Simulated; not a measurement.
# V_O (+1) in a 54-atom cell of CaO (Fm-3m)

One charge state (+1) of a vacancy in CaO (Fm-3m), run in a cell of 54 host atoms with 1 O taken out.

Calculated with an electronic-structure code; plane-wave PAW DFT, r2SCAN; relaxation and single points of a defect supercell at fixed charge in a uniform background.

**1. The starting structure**

The cell holds 53 atoms: 27 Ca and 26 O. Cell: a = 9.867 Å, b = 9.867 Å, c = 9.867 Å, α = 60.0°, β = 60.0°, γ = 60.0°. It derives from CaO (space group Fm-3m). Nearest the centre at fractional (0.500, 0.500, 0.500): Ca46 at 2.33 Å, Ca50 at 2.33 Å, Ca34 at 2.33 Å, Ca28 at 2.33 Å, Ca44 at 2.33 Å, Ca32 at 2.33 Å, O31 at 3.29 Å, O22 at 3.29 Å. The cell carries charge +1.

As a file:

```xyz
53
Lattice="0.0000 6.9773 6.9773 6.9773 0.0000 6.9773 6.9773 6.9773 0.0000" Properties=species:S:1:pos:R:3 pbc="T T T"
Ca    0.0000    0.0000    0.0000
O     2.3258    2.3258    2.3258
Ca    2.3258    2.3258    0.0000
O     4.6515    4.6515    2.3258
Ca    4.6515    4.6515    0.0000
O     6.9773    6.9773    2.3258
Ca    2.3258    0.0000    2.3258
O     4.6515    2.3258    4.6515
Ca    4.6515    2.3258    2.3258
O     6.9773    4.6515    4.6515
Ca    6.9773    4.6515    2.3258
O     9.3030    6.9773    4.6515
Ca    4.6515    0.0000    4.6515
O     6.9773    2.3258    6.9773
Ca    6.9773    2.3258    4.6515
O     9.3030    4.6515    6.9773
Ca    9.3030    4.6515    4.6515
O    11.6288    6.9773    6.9773
Ca    0.0000    2.3258    2.3258
O     2.3258    4.6515    4.6515
Ca    2.3258    4.6515    2.3258
O     4.6515    6.9773    4.6515
Ca    4.6515    6.9773    2.3258
O     6.9773    9.3030    4.6515
Ca    2.3258    2.3258    4.6515
O     4.6515    4.6515    6.9773
Ca    4.6515    4.6515    4.6515
Ca    6.9773    6.9773    4.6515
O     9.3030    9.3030    6.9773
Ca    4.6515    2.3258    6.9773
O     6.9773    4.6515    9.3030
Ca    6.9773    4.6515    6.9773
O     9.3030    6.9773    9.3030
Ca    9.3030    6.9773    6.9773
O    11.6288    9.3030    9.3030
Ca    0.0000    4.6515    4.6515
O     2.3258    6.9773    6.9773
Ca    2.3258    6.9773    4.6515
O     4.6515    9.3030    6.9773
Ca    4.6515    9.3030    4.6515
O     6.9773   11.6288    6.9773
Ca    2.3258    4.6515    6.9773
O     4.6515    6.9773    9.3030
Ca    4.6515    6.9773    6.9773
O     6.9773    9.3030    9.3030
Ca    6.9773    9.3030    6.9773
O     9.3030   11.6288    9.3030
Ca    4.6515    4.6515    9.3030
O     6.9773    6.9773   11.6288
Ca    6.9773    6.9773    9.3030
O     9.3030    9.3030   11.6288
Ca    9.3030    9.3030    9.3030
O    11.6288   11.6288   11.6288
```

Screening for the image-charge correction: ε∞ = 3.85, ε0 = 16.67, computed on the host (DFPT, PBEsol, on the r2SCAN cell), and a cell off the functional's own equilibrium shifts the ionic part.

The relaxed host is scaled by −3.0 % along all axes; the dielectric constants are those of the unstrained host.

The cell's shortest repeat is 9.9 Å.

The total moment is held at 1 μB.

**2. Geometry, r2SCAN**

Random displacements of about 0.05 Å break the site symmetry at the start, so that the relaxation can reach a distorted minimum if there is one. Forces are taken at one point at (¼, ¼, ¼). The cell holds 1 electron fewer than the neutral one, with a uniform background that keeps it neutral on the whole. The electron count is odd, so at least one spin is unpaired; this run locks the moment at 1 μB.

qp1_M1.relax/input.yaml

```yaml
crystal:
  lattice:
    - [0.0, 2.32576162, 2.32576162]
    - [2.32576162, 0.0, 2.32576162]
    - [2.32576162, 2.32576162, 0.0]
  atoms:
    - { symbol: Ca, position: [0.0, 0.0, 0.0] }
    - { symbol: O, position: [0.5, 0.5, 0.5] }
  supercell: [3, 3, 3]
  defects: [{ vacancy: 27 }]
total_charge: 1
basis:
  ecutwfc: 500
  xc_grid: 2
hamiltonian:
  xc: r2scan
  pseudopotentials: { kind: paw, paw: { folder: soft_1 } }
kpoints:
  mp_grid: { grid: [1, 1, 1], shift: [0.25, 0.25, 0.25] }
magnetization:
  spin_polarized: true
  initial_magnetization: 1
  spin_locking: { lock_magnetization: hard }
scf:
  occupations: { method: fixed }
  max_iter: 80
output:
  forces: true
  charged_corrections: { epsilon: 3.85, static_epsilon: 16.67 }
relax:
  f_tol: 0.02
  max_steps: 80
  random_displacement: { amplitude: 0.05, seed: 619 }
checkpoint:
  write: "../qp1_M1.relax.run"
  compress: false
  write_wavefunctions: true
  write_every: 100000
```

Launch:

```bash
$ dft run input.yaml --threads 4 --pin off --max-ram 15073MiB --backend cpu --events-out ev --progress --plain --runs-dir out
```

Numbers of over 12 decimals in the logs are rounded to 6 here.

The log of the run:

```text
[... repeated set-up lines and file paths are left out, and long positions are rounded to six places ...]
Warning: This run holds its total moment fixed (magnetization.spin_locking.lock_magnetization: hard) and mixes its density by anderson or broyden (scf.mixing.algorithm, typed or taken by auto). [...]
Engine: dft, aarch64-unknown-linux-gnu
Pseudopotentials: kind: paw
Pseudopotential: Ca, paw, valence charge 10, recommended cutoff 500 eV (meta_gga), soft_1/Ca.paw
Pseudopotential: O, paw, valence charge 6, recommended cutoff 500 eV (meta_gga), soft_1/O.paw
Functional definition: r2SCAN
  parameter k0 = 0.174
  parameter k1 = 0.065
  parameter a1 = 4.9479
  exchange = r2scan_x(k0 = k0, k1 = k1, a1 = a1)
  correlation = r2scan_c
Crystal: 53 atoms, lattice volume = 679.343 Å³
Basis set: ecut = 500 eV, 17153 PW (Γ), exchange–correlation on 144×144×144 points (8 copies of the dense FFT grid, shifted against one another)
Bands: 266, of which v1, the nominal top of the filled ones, is band 213 counted from 1 (212 counted from 0)
Symmetry: 1 space group operations
k-points: 1
Non-local potential: Ca, projectors of the file, l = 0: 3, l = 1: 2, l = 2: 2
Non-local potential: O, projectors of the file, l = 0: 2, l = 1: 2, l = 2: 1
PAW form: soft (Blöchl's): semilocal exchange-correlation on the pseudo side does not see the compensation charge
PAW frozen core: Ca, regenerated for the run's functional (the file was generated under x = pbe(κ = 0.804, μ = 0.219515), c = pbe(β = 0.066725))
PAW frozen core: O, regenerated for the run's functional (the file was generated under x = pbe(κ = 0.804, μ = 0.219515), c = pbe(β = 0.066725))
PAW one-centre angular grid: Ca, 302 points (default); XC on 160 Gauss nodes
PAW one-centre angular grid: O, 302 points (default); XC on 160 Gauss nodes
Initial density: superposition of atomic densities (chi_scale 0.1, normalization cell, long waves kept (reshape's long-wave potential 0.32 eV rms))
Starting moments: Σ|m| = 1 μB on 53 of 53 sites
Initial wavefunctions: pseudopotential atomic-orbital guess
Functional: x = r2scan, c = r2scan; τ floored in thin density (d = 2e-4 eV/Å³)
SCF iter   1: F=—  HF=-64077.336246 eV  |F-HF|=—  |Δ(HF+E_count)|=         —  Δρ=4.23e-2 (↑4.21e-2 ↓4.23e-2)  dr2=4.35e1  dr2_τ=3.50e-1  dr2_m=5.92e-2  M=1.000 μB ∫|m|=1.060 μB  β_m=1.20  ethr=3.10e-3  ⟨swp⟩=11.0  Hψ=2320  notcnv=0  defer=100
preconditioner: auto → Resta (q_TF=auto, 2.523 Å⁻¹)  ε∞=3.2  [insulator: Δε(μ)=0.867 eV  Ē_g=18.684 eV  n_scr=168 (ndim 8)  ℏωp=27.4 eV  f_vac=0.000  ε∞_Penn≈3.2]
spin=Collinear: Resta preconditioning applied to the charge; magnetization (m = ρ↑ − ρ↓) channel mixes plain (no charge-response kernel on spin).
SCF iter   2: F=—  HF=-64074.196134 eV  |F-HF|=—  |Δ(HF+E_count)|=    3.14e0  Δρ=2.03e-2 (↑2.03e-2 ↓2.02e-2)  dr2=1.13e1  dr2_τ=1.85e-1  dr2_m=1.96e-3  M=1.000 μB ∫|m|=1.125 μB  β_m=1.20  ethr=3.10e-3  ⟨swp⟩=4.0  Hψ=1303  notcnv=0  defer=100  κ⁻¹=1.0e0(r=1)
SCF iter   3: F=—  HF=-64073.837091 eV  |F-HF|=—  |Δ(HF+E_count)|=   3.59e-1  Δρ=1.26e-2 (↑1.26e-2 ↓1.26e-2)  dr2=4.62e0  dr2_τ=6.03e-2  dr2_m=2.12e-4  M=1.000 μB ∫|m|=1.087 μB  β_m=1.20  ethr=2.66e-3  ⟨swp⟩=3.0  Hψ=999  notcnv=0  defer=100  κ⁻¹=4.8e-2(r=2)
SCF iter   4: F=—  HF=-64074.958515 eV  |F-HF|=—  |Δ(HF+E_count)|=    1.12e0  Δρ=4.74e-3 (↑4.65e-3 ↓4.74e-3)  dr2=4.63e-1  dr2_τ=8.48e-3  dr2_m=5.28e-4  M=1.000 μB ∫|m|=1.042 μB  β_m=1.20  ethr=1.09e-3  ⟨swp⟩=2.5  Hψ=877  notcnv=0  defer=100  κ⁻¹=8.0e-3(r=3)
SCF iter   5: F=—  HF=-64075.087179 eV  |F-HF|=—  |Δ(HF+E_count)|=   1.29e-1  Δρ=2.95e-3 (↑2.95e-3 ↓2.95e-3)  dr2=1.24e-1  dr2_τ=3.61e-3  dr2_m=2.97e-5  M=1.000 μB ∫|m|=1.033 μB  β_m=1.20  ethr=1.09e-4  ⟨swp⟩=4.0  Hψ=872  notcnv=0  defer=102  κ⁻¹=1.1e-3(r=4)
SCF iter   6: F=—  HF=-64075.124781 eV  |F-HF|=—  |Δ(HF+E_count)|=   3.76e-2  Δρ=6.05e-4 (↑6.05e-4 ↓5.89e-4)  dr2=5.88e-3  dr2_τ=1.59e-4  dr2_m=8.86e-5  M=1.000 μB ∫|m|=1.032 μB  β_m=1.20  ethr=2.92e-5  ⟨swp⟩=2.5  Hψ=768  notcnv=0  defer=102  κ⁻¹=1.7e-4(r=5)
SCF iter   7: F=—  HF=-64075.125931 eV  |F-HF|=—  |Δ(HF+E_count)|=   1.15e-3  Δρ=2.64e-4 (↑2.64e-4 ↓2.59e-4)  dr2=7.18e-4  dr2_τ=4.83e-5  dr2_m=6.61e-6  M=1.000 μB ∫|m|=1.030 μB  β_m=1.20  ethr=1.38e-6  ⟨swp⟩=2.5  Hψ=673  notcnv=0  defer=103  κ⁻¹=2.5e-5(r=6)
SCF iter   8: F=—  HF=-64075.126544 eV  |F-HF|=—  |Δ(HF+E_count)|=   6.13e-4  Δρ=1.73e-4 (↑1.73e-4 ↓1.73e-4)  dr2=2.70e-4  dr2_τ=2.06e-5  dr2_m=1.86e-6  M=1.000 μB ∫|m|=1.030 μB  β_m=1.20  ethr=1.69e-7  ⟨swp⟩=3.0  Hψ=833  notcnv=0  defer=103  κ⁻¹=4.3e-6(r=7)
SCF iter   9: F=—  HF=-64075.127007 eV  |F-HF|=—  |Δ(HF+E_count)|=   4.62e-4  Δρ=4.26e-5 (↑3.91e-5 ↓4.26e-5)  dr2=1.92e-5  dr2_τ=9.67e-7  dr2_m=2.37e-7  M=1.000 μB ∫|m|=1.030 μB  β_m=1.20  ethr=6.36e-8  ⟨swp⟩=2.0  Hψ=865  notcnv=0  defer=103  κ⁻¹=5.3e-7(r=8)
SCF iter  10: F=-64075.127009 eV  HF=-64075.127010 eV  |F-HF|=4.75e-7  |Δ(HF+E_count)|=   3.02e-6  Δρ=1.40e-5 (↑1.40e-5 ↓1.30e-5)  dr2=3.28e-6  dr2_τ=5.85e-8  dr2_m=2.93e-8  M=1.000 μB ∫|m|=1.030 μB  ethr=2.35e-9  ⟨swp⟩=3.0  Hψ=1391  notcnv=0
SCF 1 converged in 10 iterations: F = -64075.127009 eV  dr2 = 3.28e-6
  greatest PAW one-centre occupation: 0.995 electrons in one spin orbital (limit 2), on the Ca atom at site 49 (counted from 0), in its partial waves of l = 0
relax step   1: F+E_penalty+E_count = -64075.12700907 eV  Δ(F+E_penalty+E_count) = +0.000e0 eV  max|allowed force component| = 1.607e0 eV/Å  Δτ_max = 0.0000 Å  (10 SCF iters, dr2 threshold 1.00e-5 eV, accepted)
[... the SCF cycles and remarks between the steps are left out from here to the last step ...]
relax step   2: F+E_penalty+E_count = -64075.73337053 eV  Δ(F+E_penalty+E_count) = -6.064e-1 eV  max|allowed force component| = 1.486e0 eV/Å  Δτ_max = 0.1978 Å  (8 SCF iters, dr2 threshold 1.00e-4 eV, accepted)
relax step   3: F+E_penalty+E_count = -64076.22074046 eV  Δ(F+E_penalty+E_count) = -4.874e-1 eV  max|allowed force component| = 5.942e-2 eV/Å  Δτ_max = 0.1115 Å  (7 SCF iters, dr2 threshold 1.00e-4 eV, accepted)
relax step   4: F+E_penalty+E_count = -64076.22074494 eV  Δ(F+E_penalty+E_count) = -4.475e-6 eV  max|allowed force component| = 6.221e-2 eV/Å  Δτ_max = 0.0000 Å  (5 SCF iters, accepted)
SCF iter   1: F=—  HF=-64076.219777 eV  |F-HF|=—  |Δ(HF+E_count)|=         —  Δρ=2.48e-4 (↑2.46e-4 ↓2.48e-4)  dr2=1.69e-3  dr2_τ=4.34e-3  dr2_m=4.28e-6  M=1.000 μB ∫|m|=1.028 μB  β_m=1.20  ethr=6.66e-6  ⟨swp⟩=5.5  Hψ=1086  notcnv=0  defer=100
SCF iter   2: F=—  HF=-64076.223434 eV  |F-HF|=—  |Δ(HF+E_count)|=   3.66e-3  Δρ=1.59e-4 (↑1.56e-4 ↓1.59e-4)  dr2=7.63e-4  dr2_τ=1.12e-5  dr2_m=3.39e-7  M=1.000 μB ∫|m|=1.028 μB  β_m=1.20  ethr=3.97e-7  ⟨swp⟩=2.5  Hψ=1001  notcnv=0  defer=100  κ⁻¹=1.0e0(r=1)
SCF iter   3: F=—  HF=-64076.223257 eV  |F-HF|=—  |Δ(HF+E_count)|=   1.77e-4  Δρ=7.95e-5 (↑7.95e-5 ↓7.84e-5)  dr2=1.62e-4  dr2_τ=3.13e-6  dr2_m=2.17e-7  M=1.000 μB ∫|m|=1.027 μB  β_m=1.20  ethr=1.80e-7  ⟨swp⟩=2.0  Hψ=798  notcnv=0  defer=100  κ⁻¹=5.3e-2(r=2)
SCF iter   4: F=—  HF=-64076.223261 eV  |F-HF|=—  |Δ(HF+E_count)|=   3.67e-6  Δρ=3.44e-5 (↑3.43e-5 ↓3.44e-5)  dr2=1.92e-5  dr2_τ=5.81e-7  dr2_m=2.69e-8  M=1.000 μB ∫|m|=1.028 μB  β_m=1.20  ethr=3.81e-8  ⟨swp⟩=2.0  Hψ=809  notcnv=0  defer=94  κ⁻¹=1.6e-3(r=3)
SCF iter   5: F=—  HF=-64076.222578 eV  |F-HF|=—  |Δ(HF+E_count)|=   6.83e-4  Δρ=1.60e-5 (↑1.60e-5 ↓1.59e-5)  dr2=4.36e-6  dr2_τ=1.24e-7  dr2_m=2.30e-8  M=1.000 μB ∫|m|=1.028 μB  β_m=1.20  ethr=4.51e-9  ⟨swp⟩=2.0  Hψ=677  notcnv=0  defer=94  κ⁻¹=3.6e-4(r=4)
SCF iter   6: F=—  HF=-64076.222578 eV  |F-HF|=—  |Δ(HF+E_count)|=   5.59e-7  Δρ=5.48e-6 (↑5.00e-6 ↓5.48e-6)  dr2=5.20e-7  dr2_τ=1.36e-8  dr2_m=1.81e-8  M=1.000 μB ∫|m|=1.028 μB  β_m=1.20  ethr=1.03e-9  ⟨swp⟩=2.0  Hψ=834  notcnv=0  defer=94  κ⁻¹=1.0e-4(r=5)
SCF iter   7: F=—  HF=-64076.222578 eV  |F-HF|=—  |Δ(HF+E_count)|=   1.69e-8  Δρ=3.05e-6 (↑3.05e-6 ↓2.98e-6)  dr2=1.10e-7  dr2_τ=4.69e-9  dr2_m=6.38e-10  M=1.000 μB ∫|m|=1.028 μB  β_m=1.20  ethr=1.22e-10  ⟨swp⟩=2.0  Hψ=811  notcnv=0  defer=94  κ⁻¹=1.3e-5(r=6)
SCF iter   8: F=-64076.222578 eV  HF=-64076.222578 eV  |F-HF|=1.00e-8  |Δ(HF+E_count)|=   4.01e-8  Δρ=1.58e-6 (↑1.57e-6 ↓1.58e-6)  dr2=2.62e-8  dr2_τ=1.14e-9  dr2_m=8.88e-11  M=1.000 μB ∫|m|=1.028 μB  ethr=2.35e-11  ⟨swp⟩=3.0  Hψ=1336  notcnv=0
SCF 5 converged in 8 iterations: F = -64076.222578 eV  dr2 = 2.62e-8
relax step   5: F+E_penalty+E_count = -64076.22257841 eV  Δ(F+E_penalty+E_count) = -1.833e-3 eV  max|allowed force component| = 5.581e-3 eV/Å  Δτ_max = 0.0066 Å  (8 SCF iters, accepted)
NSCF: frozen V_eff on 1 k-points
the band table was solved once a step of the walk had ended and its energy, with any forces and stress, was formed, with the checks that follow a solve (2389 applications of the Hamiltonian). They found nothing against the state; [...]
iter 1 solved again at ethr=6.18e-12 eV; its pass at ethr=3.10e-3 eV (dr2=2.63e-8 eV) is discarded
SCF iter   1: F=—  HF=-64076.222578 eV  |F-HF|=—  |Δ(HF+E_count)|=         —  Δρ=1.59e-6 (↑1.57e-6 ↓1.59e-6)  dr2=2.62e-8  dr2_τ=1.14e-9  dr2_m=8.87e-11  M=1.000 μB ∫|m|=1.028 μB  β_m=1.20  ethr=6.18e-12  ⟨swp⟩=1.0  Hψ=1476  notcnv=0
SCF iter   2: F=-64076.222578 eV  HF=-64076.222578 eV  |F-HF|=7.12e-9  |Δ(HF+E_count)|=   5.75e-9  Δρ=1.14e-6 (↑1.14e-6 ↓1.13e-6)  dr2=1.43e-8  dr2_τ=6.49e-10  dr2_m=1.79e-12  M=1.000 μB ∫|m|=1.028 μB  ethr=6.17e-12  ⟨swp⟩=3.0  Hψ=967  notcnv=0
SCF 6 converged in 2 iterations: F = -64076.222578 eV  dr2 = 1.43e-8
NSCF: frozen V_eff on 1 k-points
the band table was solved once a step of the walk had ended and its energy, with any forces and stress, was formed, with the checks that follow a solve (1718 applications of the Hamiltonian). They found nothing against the state; [...]
SCF converged after 2 iterations
Stability not checked: this state was not tested for a lower state beside it, because the mixer in use, unlike msr1, does not test its closes by its own steps (another_mixer; see scf.mixing.algorithm and scf.lower_state_search)
Magnetization: 1.0000 μB (213.0000 up, 212.0000 down)
Absolute magnetization: 1.0307 μB (∫|ρ↑−ρ↓|, with the PAW one-centre terms)
Spin contamination: 0.0009 ħ² per cell (⟨S²⟩ above its minimum at these occupations)
Per-site moments (μB) at R_I (Å): [(0.000755227, 0.959286), (3.325381032475311e-5, 0.957937), (0.000511252, 0.957962), [... 50 left out ...]
Free energy (F): -64076.222578 eV
Harris-Foulkes:  -64076.222578 eV  (|F-HF|=7.12e-9)
Internal energy: -64076.222578 eV  (E = F + TS)
E sigma→0 (E₀):  -64076.222578 eV
Fermi energy:    10.230065 (↑ 10.230065, ↓ 8.303652) eV
--- Per-component energies (eV) ---
  E_band       = -2575.754669
  E_kinetic    = 11433.112039
  E_local      = -22998.150972  (includes V_loc(G=0)·N_el)
  E_nonlocal   = 3774.789364
  E_hartree    = 7712.777905
  E_xc         = -5349.201099
  E_vxc        = -7612.118570  (∫ρ·V_xc dr)
  E_paw        = -27813.510350  (= ΣΔE_a)
  E_vpaw       = -3061.886685  (= ΣTr[D̂ρ^β])
  E_aug_tail   = 0.007421  (compensation charges beyond the density's cutoff)
  E_vtau       = 462.936559  (kinetic-family band-sum trace: ∫τ·v_τ [+ j·A + Jᵃ·Aᵃ] dr)
  E_ewald      = -30829.258448
  E_core_change = -6.788439  (= ΣΔE_core)
  E_smearing   = -0.000000  (= −TS)
  E_closure    = -0.000000  (closes the sum)
  E_deformation_potential = 21.022550  (in the stress; not in F)
  Σ components = -64076.222578   (vs F -64076.222578, Δ=0.00e0)
--- Forces (eV/Å), atoms counted from 1 ---
  atom   1  Ca     0.00075786    -0.00005723    -0.00161110
  atom   2  O      0.00030956     0.00127511     0.00114619
  [... 9 atoms left out ...]
  atom  12  O     -0.00034096     0.00101221    -0.00119912
  [... 11 atoms left out ...]
  atom  24  O     -0.00103185    -0.00209928     0.00141556
  [... 3 atoms left out ...]
  atom  28  Ca    -0.00325966     0.00576500     0.00029925
  atom  29  O      0.00049098     0.00051536    -0.00052030
  [... 2 atoms left out ...]
  atom  32  Ca     0.00186070     0.00096653     0.00280487
  [... 1 atom left out ...]
  atom  34  Ca     0.00039659    -0.00205661     0.00252900
  [... 9 atoms left out ...]
  atom  44  Ca     0.00597231     0.00508642    -0.00230864
  atom  45  O     -0.00025446     0.00027460    -0.00106447
  atom  46  Ca    -0.00403799    -0.00450278    -0.00289498
  [... 3 atoms left out ...]
  atom  50  Ca     0.00252755    -0.00223184    -0.00461557
  [... 3 atoms left out ...]
  max |Σ_I F_I| component: 3.12e-2 eV/Å
--- Charged-cell corrections in eV (Makov–Payne, q = +1.000 e, ε = 16.670) ---
  F (periodic)     = -64076.222578  (uncorrected; the corrections below are reported, never added to it)
  E_corr1          = +0.141904  (monopole, q²α_M/2εL)
  F Makov-Payne    = -64076.080674  (F + E_corr1; no measured alignment; for a localised charge, not one spread in a band: unchecked)
  no potential alignment in this run, which stands beside a crystal: run the host's input off dft write-host-input, and read the two finished runs by dft place-levels (neither reads a slab, a wire or a sheet, whose cell leaves a vacuum)
--- Band table (eV) ---
  k-point 0 ↑: bands = ["-30.3790", "-30.3392", "-30.3351", "-30.3350", [... 258 left out ...] "17.2750", "17.2752", "17.3354", "17.3356"]
  k-point 0 ↓: bands = ["-30.3450", "-30.3056", "-30.3006", "-30.3005", [... 258 left out ...] "17.2907", "17.2908", "17.3522", "17.3524"]
--- Relaxed structure (5 steps of the walk, 5 accepted, 0 SCFs on fresh bases) ---
  F+E_penalty+E_count = -64076.22257841 eV   max|allowed force component| = 5.581e-3 eV/Å
  atoms:
    - { symbol: Ca, position: [-0.000456, -0.000352, 0.000795] }
    - { symbol: O, position: [0.165920, 0.166105, 0.167292] }
    [... 9 atoms left out ...]
    - { symbol: O, position: [0.168838, 0.499672, 0.831458] }
    [... 11 atoms left out ...]
    - { symbol: O, position: [0.499478, 0.169031, 0.831496] }
    [... 3 atoms left out ...]
    - { symbol: Ca, position: [0.327075, 0.327349, 0.673019] }
    - { symbol: O, position: [0.499540, 0.499694, 0.831473] }
    [... 2 atoms left out ...]
    - { symbol: Ca, position: [0.327130, 0.671816, 0.328490] }
    [... 1 atom left out ...]
    - { symbol: Ca, position: [0.327309, 0.671963, 0.673208] }
    [... 9 atoms left out ...]
    - { symbol: Ca, position: [0.671716, 0.327286, 0.328393] }
    - { symbol: O, position: [0.830137, 0.499731, 0.500876] }
    - { symbol: Ca, position: [0.671878, 0.327453, 0.673234] }
    [... 3 atoms left out ...]
    - { symbol: Ca, position: [0.671921, 0.672026, 0.328595] }
    [... 3 atoms left out ...]
```

Wall time 2.3 min (4 threads of Arm Neoverse V2, shared host); peak memory 2.9 GiB; 9.2 min of CPU time.

Step by step:

```csv
step,energy less that of the first step (eV),largest force component (eV/Å)
1,0.0000,1.6071
2,-0.6064,1.4856
3,-1.0937,0.0594
4,-1.0937,0.0622
5,-1.0956,0.0056
```

The atoms that moved most (Å, from the sites as typed, ahead of the random displacement, the mean shift of all atoms taken out):

```csv
atom,dx,dy,dz,length
Ca44,-0.080,-0.001,-0.001,0.080
Ca46,0.001,0.080,0.001,0.080
Ca50,0.001,0.001,0.080,0.080
Ca28,-0.001,-0.002,-0.080,0.080
Ca32,-0.001,-0.079,-0.001,0.079
Ca34,0.079,0.001,0.001,0.079
O16,-0.019,0.019,0.000,0.027
O12,-0.019,0.000,0.019,0.026
```

The largest force component ends at 0.0056 eV/Å, within the tolerance of 0.02 eV/Å. The energy fell by 1.10 eV, counted from the randomly displaced start.

The atoms nearest to the centre after the run:

```csv
atom,distance (Å)
Ca50,2.400
Ca44,2.402
Ca32,2.403
Ca46,2.408
Ca34,2.408
Ca28,2.411
O43,3.256
O31,3.257
O26,3.259
O45,3.261
O33,3.261
O39,3.262
O16,3.263
O22,3.265
O10,3.266
O29,3.267
```

[end of part 1 of 2]

[Logs are printed without paths, hosts, clocks, repeated set-up lines and the standing remarks that a program may print on its own settings, such as how far it seeks lower states.]

[Hosts, paths, dates, database ids (printed as entryN), source tags and the programs' standing remarks are cut or masked in the printed files.]

[A defect's name tells the site on which it was built; relaxed atoms can leave that site.]

[For some hosts the program warned that the k-mesh of the response run may be too coarse for force constants and the static dielectric constant; such warnings are not shown here.]
